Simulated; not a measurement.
# CdHClO: what the settings do to the optical spectrum

Settings are changed, step by step, from a base run on CdHClO.

Method: DFT, PBE, plane-wave PAW, default files, scalar-relativistic, independent-particle optical response without local fields.

**1. The starting structure**

The cell holds 4 atoms: 1 Cd, 1 Cl, 1 O and 1 H. Cell: a = 3.665 Å, b = 3.665 Å, c = 30.689 Å, α = 90.0°, β = 90.0°, γ = 60.0°. It derives from CdHClO. One layer cut from layered CdHClO. Vacuum lies along c. The height across the vacuum is the one that the program set for its solve, not the one typed.

**2. Relaxation**

Spectra hang on bond lengths, so the cell is first brought to its minimum.

This step: DFT, PBE, plane-wave PAW, default files, scalar-relativistic, relaxation.

input.yaml

```yaml
crystal:
  lattice:
    - [3.6648, 0.0, 0.0]
    - [1.8324, 3.1738099, 0.0]
    - [0.0, 0.0, 19.44460935]
  atoms:
    - { symbol: Cd, position: [0.0, 0.0, 0.49803225] }
    - { symbol: Cl, position: [0.33333333, 0.33333333, 0.41142508] }
    - { symbol: O, position: [0.66666667, 0.66666667, 0.54080181] }
    - { symbol: H, position: [0.66666667, 0.66666667, 0.58857492] }
  periodic: [true, true, false]
kpoints:
  mp_grid: { grid: [8, 8, 1] }
scf:
  occupations: { method: fermi_dirac, width: 0.05 }
hamiltonian:
  xc: pbe
  pseudopotentials: { kind: paw }
output:
  forces: true
  stress: true
relax:
  f_tol: 0.02
  max_steps: 50
  cell: {}
```

On the command line:

```
> dft run input.yaml --threads 4 --pin off --max-ram 8192MiB --backend cpu --events-out ev --progress --plain --runs-dir out
```

Numbers of over 12 decimals in the logs are rounded to 6 here.

What it wrote:

```text
[...]
cell:  # Å, volume = 368.4818 Å³
    - [3.723487, 0, 0]
    - [1.861743, 3.224634, 0]
    - [0, 0, 30.689219]
  atoms:
    - { symbol: Cd, position: [6.0213922465375174e-18, 4.9150498451543675e-17, 0.310482] }
    - { symbol: Cl, position: [0.333333, 0.333333, 0.261037] }
    - { symbol: O, position: [0.666667, 0.666667, 0.344326] }
    - { symbol: H, position: [0.666667, 0.666667, 0.375955] }
[key lines of the parts left out:]
SCF converged after 7 iterations
Free energy (F): -9918.906415 eV
Fermi energy:    -4.849330 eV
P = ½ c Tr σ = 0.0061 N/m
```

The job ended after 16 s (4 threads of Intel Xeon Platinum 8259CL at 2.50GHz (Skylake/Cascade Lake), shared host; peak memory 0.68 GiB; 58 s of CPU time).

With the open boundary the program solves in a cell lengthened to 30.7 Å along the normal; volumes below are of that cell.

Relaxation path:

| step | energy less that of the first step (eV) | largest force component (eV/Å) | volume (Å³) |
| --- | --- | --- | --- |
| 1 | 0.0000 | 2.4522 | 356.96 |
| 2 | -0.2293 | 0.5373 | 360.69 |
| 3 | -0.2391 | 0.1193 | 364.74 |
| 4 | -0.2392 | 0.0175 | 366.84 |
| 5 | -0.2390 | 0.0152 | 367.61 |
| 6* | -0.2432 | 0.0167 | 367.61 |
| 7 | -0.2430 | 0.0044 | 368.48 |
| 8* | -0.2433 | 0.0046 | 368.48 |

Relaxation steps marked * repeat the geometry before them on a plane-wave basis chosen anew for their cell, so energy and pressure can jump there.

Forces are held to the 6 operations that the run works with; a distortion that breaks them can't arise in this run.

| cell as run | before | after | change |
| --- | --- | --- | --- |
| a (Å) | 3.665 | 3.723 | +1.6 % |
| b (Å) | 3.665 | 3.723 | +1.6 % |

The atoms that moved most (Å, along periodic axes as changes of fractional coordinates times the final cell, across vacuum about the mean position):

| atom | dx | dy | dz | length |
| --- | --- | --- | --- | --- |
| Cd1 | 0.000 | 0.000 | -0.156 | 0.156 |
| H4 | 0.000 | 0.000 | 0.093 | 0.093 |
| O3 | 0.000 | 0.000 | 0.051 | 0.051 |
| Cl2 | 0.000 | 0.000 | 0.011 | 0.011 |

The relaxed structure:

```cif
data_structure
_symmetry_space_group_name_H-M 'P 1'
_symmetry_Int_Tables_number 1
_cell_length_a 3.7235
_cell_length_b 3.7235
_cell_length_c 30.6892
_cell_angle_alpha 90.000
_cell_angle_beta 90.000
_cell_angle_gamma 60.000
_cell_volume 368.48
loop_
_atom_site_label
_atom_site_type_symbol
_atom_site_fract_x
_atom_site_fract_y
_atom_site_fract_z
_atom_site_occupancy
Cd1 Cd 0.00000 0.00000 0.31048 1
Cl2 Cl 0.33333 0.33333 0.26104 1
O3 O 0.66667 0.66667 0.34433 1
H4 H 0.66667 0.66667 0.37595 1
```

The relaxation ends with a largest force component of 0.0046 eV/Å.

**3. Spectrum**

The spectrum is a sum over vertical transitions between filled and empty bands at the fixed density, so many empty bands are needed.

This step: DFT, PBE, plane-wave PAW, default files, scalar-relativistic, independent-particle optical response without local fields.

input.yaml

```yaml
crystal:
  lattice:
    - [3.723486505, 0.0, 0.0]
    - [1.8617432525, 3.224633904, 0.0]
    - [0.0, 0.0, 30.6892188704]
  atoms:
    - { symbol: Cd, position: [0.0, 0.0, 0.3104816964] }
    - { symbol: Cl, position: [0.3333333333, 0.3333333333, 0.2610370799] }
    - { symbol: O, position: [0.6666666667, 0.6666666667, 0.3443262109] }
    - { symbol: H, position: [0.6666666667, 0.6666666667, 0.3759549767] }
  periodic: [true, true, false]
kpoints:
  mp_grid: { grid: [8, 8, 1] }
scf:
  occupations: { method: fixed }
hamiltonian:
  xc: pbe
  pseudopotentials: { kind: paw }
output:
  optics:
    e_range: [0, 15]
    de: 0.05
    sigma: 0.1
    nscf_kmesh: { grid: [15, 15, 1] }
    bands: { spectra_wanted_up_to: 15 }
```

What it wrote:

```text
[...]
Crystal: 4 atoms, lattice volume = 368.482 Å³
Basis set: ecut = 420 eV, 7243 PW (Γ)
Bands: 21, of which v1, the nominal top of the filled ones, is band 17 counted from 1 (16 counted from 0)
[...]
k-points: 10 of 64 (time reversal used)
[...]
SCF 1 converged in 11 iterations: F = -9918.906492 eV  dr2 = 1.46e-12
[...]
SCF converged after 11 iterations
Free energy (F): -9918.906492 eV
[...]
Fermi energy:    -6.177791 eV
[...]
(head of the table of spectra)
# eps_inf(xx yy zz) = 1.500755 1.500755 1.437689
# eps_inf_bands = all
# eps_inf_summed_bands(xx yy zz) = 1.467847 1.467847 1.407556
# eps_inf_completed(xx yy zz) = 1.500755 1.500755 1.437689
# k_sum = mesh_cells
# eps2_relative_error = 0.0006
# eps_inf_relative_error = 0.0049
# f_sum_n_eff(xx yy zz) = 12.882622 12.882622 13.891809 of n_electrons = 34.000000
# f_sum_n_eff_momentum_only(xx yy zz) = 13.250952 13.250952 14.152127
# n_bands = 73
# n_bands_set_by = photon_energy
# valid_up_to_ev = 21.105005
# evaluated_top_ev = 123.050000
# all_electron_strengths = true
# band_completion = completed
# lanczos_steps = 7
# wanted_up_to_ev = 15.000000
# change_inside_cells = 0.0003 (estimated)
```

Run time: 41 s. Hardware: 4 threads; peak memory 1.4 GiB; 2.6 min of CPU time.

Numbers from this step:

| Item | Value |
| --- | --- |
| static polarisability along x | 1.223 Å |
| onset (0.5 % absorbance, or the direct gap if higher) | 3.378 eV |
| strongest absorbance peak | 11.61 eV |
| peak absorbance | 10.74 % |
| least direct gap on the mesh | 2.563 eV |
| bands summed | 73 |
| spectra valid up to | 21.11 eV |
| program's estimate of the k-sum error in Im epsilon | 0.06 % |
| electrons in the f-sum | 12.88 |

The absorbance of the free sheet, E ∥ x or y has structure finer than the step of the table below, so its rows give means over 0.25 eV, whole bins alone (the curve runs from 0 to 15 eV). Peaks (eV: height): 6.750: 8.21, 7.900: 8.42, 9.600: 7.93, 11.250: 9.68, 11.600: 10.7, 14.500: 6.88.

Absorbance of the free sheet, E ∥ x or y against photon energy; means over each step:

| photon energy (eV) | absorbance of the free sheet, E ∥ x or y (%) |
| --- | --- |
| 2.25 | 1.5e-5 |
| 2.50 | 0.0105 |
| 2.75 | 0.0773 |
| 3.00 | 0.149 |
| 3.25 | 0.255 |
| 3.50 | 1.48 |
| 3.75 | 2.07 |
| 4.00 | 1.90 |
| 4.25 | 1.86 |
| 4.50 | 1.85 |
| 4.75 | 1.81 |
| 5.00 | 2.01 |
| 5.25 | 2.56 |
| 5.50 | 3.14 |
| 5.75 | 4.61 |
| 6.00 | 4.90 |
| 6.25 | 5.21 |
| 6.50 | 6.47 |
| 6.75 | 7.87 |
| 7.00 | 6.89 |
| 7.25 | 7.11 |
| 7.50 | 7.38 |
| 7.75 | 7.89 |
| 8.00 | 7.89 |
| 8.25 | 6.57 |
| 8.50 | 5.18 |
| 8.75 | 5.08 |
| 9.00 | 4.39 |
| 9.25 | 4.38 |
| 9.50 | 6.56 |
| 9.75 | 6.90 |
| 10.00 | 6.92 |
| 10.25 | 6.74 |
| 10.50 | 8.61 |
| 10.75 | 8.90 |
| 11.00 | 8.83 |
| 11.25 | 9.26 |
| 11.50 | 9.51 |
| 11.75 | 10.4 |
| 12.00 | 10.2 |
| 12.25 | 7.77 |
| 12.50 | 6.18 |
| 12.75 | 5.47 |
| 13.00 | 5.12 |
| 13.25 | 5.53 |
| 13.50 | 5.42 |
| 13.75 | 5.47 |
| 14.00 | 5.02 |
| 14.25 | 5.70 |
| 14.50 | 6.51 |
| 14.75 | 5.07 |

**4. Sum at the mesh points, 14×14×1**

How good is the plain sum over mesh points?

Changes to input.yaml since step 3:

```diff
@@ -23,3 +23,4 @@
     sigma: 0.1
-    nscf_kmesh: { grid: [15, 15, 1] }
+    nscf_kmesh: { grid: [14, 14, 1] }
+    kdotp_interpolation: "off"
     bands: { spectra_wanted_up_to: 15 }
```

What it wrote:

```text
[...]
Crystal: 4 atoms, lattice volume = 368.482 Å³
Basis set: ecut = 420 eV, 7243 PW (Γ)
Bands: 21, of which v1, the nominal top of the filled ones, is band 17 counted from 1 (16 counted from 0)
[...]
k-points: 10 of 64 (time reversal used)
[...]
SCF 1 converged in 11 iterations: F = -9918.906492 eV  dr2 = 1.46e-12
[...]
SCF converged after 11 iterations
Free energy (F): -9918.906492 eV
[...]
Fermi energy:    -6.177791 eV
[...]
(head of the table of spectra)
# eps_inf(xx yy zz) = 1.500747 1.500747 1.437692
# eps_inf_bands = all
# eps_inf_summed_bands(xx yy zz) = 1.467868 1.467868 1.407586
# eps_inf_completed(xx yy zz) = 1.500747 1.500747 1.437692
# k_sum = mesh_points (output.optics.kdotp_interpolation: off)
# eps_inf_relative_error = 0.0022
# f_sum_n_eff(xx yy zz) = 12.888532 12.888532 13.897678 of n_electrons = 34.000000
# f_sum_n_eff_momentum_only(xx yy zz) = 13.255194 13.255194 14.157182
# n_bands = 73
# n_bands_set_by = photon_energy
# valid_up_to_ev = 21.094928
# evaluated_top_ev = 122.900000
# all_electron_strengths = true
# band_completion = completed
# lanczos_steps = 7
# wanted_up_to_ev = 15.000000
```

Run time: 22 s. Hardware: 4 threads; peak memory 1 GiB.

Read-outs, printed or worked out from the files:

| Property | Result |
| --- | --- |
| spectra valid up to | 21.09 eV |
| electrons in the f-sum | 12.89 |

The sum runs over mesh points 0.14 Å⁻¹ apart with no interpolation, so peaks are partly noise of the mesh and static values carry its error.

The absorbance of the free sheet has structure finer than the step of the table below, so its rows give means over 0.5 eV, whole bins alone (the curve runs from 0 to 15 eV). Peaks (eV: height): base run 6.75: 8.21, 7.90: 8.42, 9.60: 7.93, 11.25: 9.68, 11.60: 10.7, 14.50: 6.88; sum at the mesh points, 14×14×1 6.95: 8.77, 7.40: 10.6, 7.90: 10.5, 9.65: 8.66, 10.75: 9.46, 11.60: 11.0, 12.00: 11.0.

The runs together. Table of absorbance of the free sheet by photon energy; means over each step:

| photon energy (eV) | base run (%) | sum at the mesh points, 14×14×1 (%) |
| --- | --- | --- |
| 2.0 | 0 | 0 |
| 2.5 | 0.0194 | 0.0232 |
| 3.0 | 0.149 | 0.157 |
| 3.5 | 1.35 | 1.41 |
| 4.0 | 1.91 | 1.92 |
| 4.5 | 1.85 | 1.96 |
| 5.0 | 2.06 | 1.84 |
| 5.5 | 3.31 | 3.33 |
| 6.0 | 4.93 | 4.96 |
| 6.5 | 6.60 | 6.38 |
| 7.0 | 7.09 | 6.91 |
| 7.5 | 7.47 | 7.37 |
| 8.0 | 7.76 | 8.07 |
| 8.5 | 5.38 | 5.44 |
| 9.0 | 4.49 | 4.44 |
| 9.5 | 6.22 | 6.38 |
| 10.0 | 6.71 | 6.48 |
| 10.5 | 8.33 | 8.39 |
| 11.0 | 8.97 | 8.95 |
| 11.5 | 9.65 | 9.72 |
| 12.0 | 9.87 | 9.73 |
| 12.5 | 6.25 | 6.35 |
| 13.0 | 5.23 | 5.18 |
| 13.5 | 5.45 | 5.40 |
| 14.0 | 5.25 | 5.34 |
| 14.5 | 6.10 | 6.00 |

The static polarisability stays at 1.22 Å and the least direct gap stays at 2.56 eV, in 54 % of the base run's time.

**5. Summary of results**

| Property | Result |
| --- | --- |
| static polarisability along x | 1.22 Å |
| onset (0.5 % absorbance, or the direct gap if higher) | 3.38 eV |
| strongest absorbance peak | 11.6 eV |
| peak absorbance | 10.7 % |

**Reading.** The static polarisability changes by under 1 % in “sum at the mesh points, 14×14×1”. The absorbance passes 0.5 % only at 3.38 eV, 0.81 eV above the least direct gap: the lowest transitions are weak or forbidden for this polarisation, or few states take part. Excitons and phonon-assisted transitions are missing, and so are local fields; PBE gaps are as a rule too small, which pulls the onset down and the polarisability up. In the base run ε includes the program's bounded estimate of what the bands above those summed add. In the base run the cell is 30.7 Å high, and the in-plane polarisability is (ε − 1) times that height over 4π; a run in another cell uses its own height.

[Logs are printed without paths, hosts, clocks, repeated set-up lines and the standing remarks that a program may print on its own settings, such as how far it seeks lower states.]

[Hosts, paths, dates, database ids (printed as entryN), source tags and the programs' standing remarks are cut or masked in the printed files.]
